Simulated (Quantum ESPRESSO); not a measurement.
Consider AlCl3 (C2/m).

```xyz
8
Lattice="2.9570 -5.1170 0.0000 2.9570 5.1170 0.0000 -1.9253 0.0000 5.8388" Properties=species:S:1:pos:R:3 pbc="T T T"
Cl    3.1546    0.0000    4.5174
Cl    0.8340    0.0000    1.3213
Cl   -0.0247   -1.8287    4.5262
Cl    4.0133   -1.8287    1.3126
Cl    4.0133    1.8287    1.3126
Cl   -0.0247    1.8287    4.5262
Al    2.9570    3.4161    0.0000
Al    2.9570   -3.4161    0.0000
```

Absorber: atom 3, with 2 Al at 2.31 Å (bent, 95°, site symmetry 1). Method: Quantum ESPRESSO XSpectra, LDA, full core hole (charged cell), 8-atom cell with 5.9 Å between holes, 5×5×4 k points, dipole transitions, Lorentzian half width 0.32 eV up to 4 eV, rising linearly to 2.5 eV at 25 eV (counted from xe0, 2.3 eV below the zero used here).

Question: Predict the near-edge structure at the Cl K edge.

Main maxima up to 24 eV above the zero (height): 0.4 eV (1.82), 6.0 eV (1.46) and 17.2 eV (1.04). A K edge sees empty p states on the absorber. The total-energy difference plus the lowest empty eigenvalue puts the zero at 2828.17 eV. One term is added: -17.80 eV, since the hole is spin-paired here and a spin-polarised one costs that much less in the free atom (computed apart). The photon energy is then 2810.37 eV. The functional and the charged cell's background leave an error in such absolute values: in the free atom LDA prices this hole 9.7 eV below PBE (computed apart), and PBE is itself good to a few eV.

The Cl K spectrum (energy from the lowest empty level; intensity scaled to a mean of 1 over the first 20 eV; the points at xe0, where the cut of filled states can leave a spike, are interpolated; polarised curves are means over the symmetry-equivalent atoms):

```
E (eV)  isotropic  ε ∥ x  ε ∥ y  ε ∥ z
 -2.00       0.07   0.09   0.06   0.05
 -1.25       0.12   0.17   0.10   0.08
 -0.50       0.31   0.50   0.25   0.17
  0.25       1.64   2.81   1.32   0.78
  1.00       0.81   0.89   0.64   0.90
  1.75       0.32   0.34   0.29   0.34
  2.50       0.70   0.64   0.68   0.78
  3.25       1.28   1.25   1.18   1.41
  4.00       1.40   1.46   1.27   1.47
  4.75       1.40   1.45   1.34   1.41
  5.50       1.43   1.49   1.36   1.44
  6.25       1.45   1.48   1.45   1.42
  7.00       1.31   1.29   1.37   1.25
  7.75       1.07   1.08   1.10   1.04
  8.50       0.86   0.86   0.84   0.88
  9.25       0.74   0.76   0.71   0.76
 10.00       0.70   0.72   0.69   0.69
 10.75       0.71   0.73   0.71   0.68
 11.50       0.74   0.75   0.75   0.71
 12.25       0.78   0.78   0.80   0.77
 13.00       0.83   0.83   0.84   0.83
 13.75       0.88   0.88   0.88   0.89
 14.50       0.94   0.94   0.92   0.95
 15.25       0.98   0.98   0.96   1.00
 16.00       1.02   1.01   0.99   1.04
 16.75       1.03   1.03   1.01   1.06
 17.50       1.04   1.03   1.02   1.06
 18.25       1.03   1.02   1.02   1.04
 19.00       1.00   1.00   1.00   1.01
 19.75       0.98   0.98   0.98   0.97
 20.50       0.95   0.96   0.96   0.94
 21.25       0.93   0.93   0.94   0.91
 22.00       0.90   0.90   0.92   0.89
 22.75       0.88   0.87   0.90   0.87
 23.50       0.87   0.85   0.89   0.87
 24.25       0.85   0.83   0.87   0.86
 25.00       0.84   0.81   0.86   0.86
 25.75       0.84   0.80   0.86   0.86
 26.50       0.84   0.80   0.87   0.86
 27.25       0.84   0.79   0.88   0.86
 28.00       0.85   0.80   0.88   0.86
 28.75       0.85   0.80   0.89   0.87
 29.50       0.86   0.81   0.90   0.88
 30.25       0.88   0.83   0.91   0.90
 31.00       0.90   0.86   0.92   0.92
 31.75       0.92   0.89   0.94   0.94
```

The crystal has 2 inequivalent Cl sites and not all are shown here, while a measurement adds them all. The holes are only 5.9 Å apart, so the shape is probably not converged with cell size; no larger cell was run here. Lifetime broadening is put in by hand, and intensities beyond about 20 eV depend on it and on the partial waves. The structure is a published determination, not relaxed.

Wall times of the underlying runs (LDA, AlCl3, 8 atoms, cutoff 51 Ry), on shared hosts:

| program | run | k-mesh | core hole | hardware | wall time |
| --- | --- | --- | --- | --- | --- |
| Quantum ESPRESSO's pw.x | SCF | 6×6×5 | – | 4 MPI ranks of Intel Xeon 6975P-C (Granite Rapids) | 53 s |
| Quantum ESPRESSO's pw.x | SCF | 4×4×3 | FCH | 4 MPI ranks of Intel Xeon 6975P-C (Granite Rapids) | 16 s |
| Quantum ESPRESSO's xspectra.x | a stored spectrum broadened anew | 5×5×4 | FCH | 1 thread of Intel Xeon 6975P-C (Granite Rapids) | 4.6 s |

Each time is that of one step. Some steps read the files of earlier runs, which need not all be listed here.

[Banner, clock and machine lines of the logs are left out without a mark of their own.]

[Logs are printed without paths, hosts, clocks, repeated set-up lines and the standing remarks that a program may print on its own settings, such as how far it seeks lower states.]

[Hosts, paths, dates, database ids (printed as entryN), source tags and the programs' standing remarks are cut or masked in the printed files.]

[Lists of maxima count a maximum above −3 eV only where it reaches 4 % of the highest in the window and stands out from its surroundings by 2 % of it (1.5 % where it reaches 55 %); shoulders and weaker maxima are passed over, and of the rest the first, up to two pre-edge ones and the few strongest are named.]

[This study's Quantum ESPRESSO runs used version 7.5.]
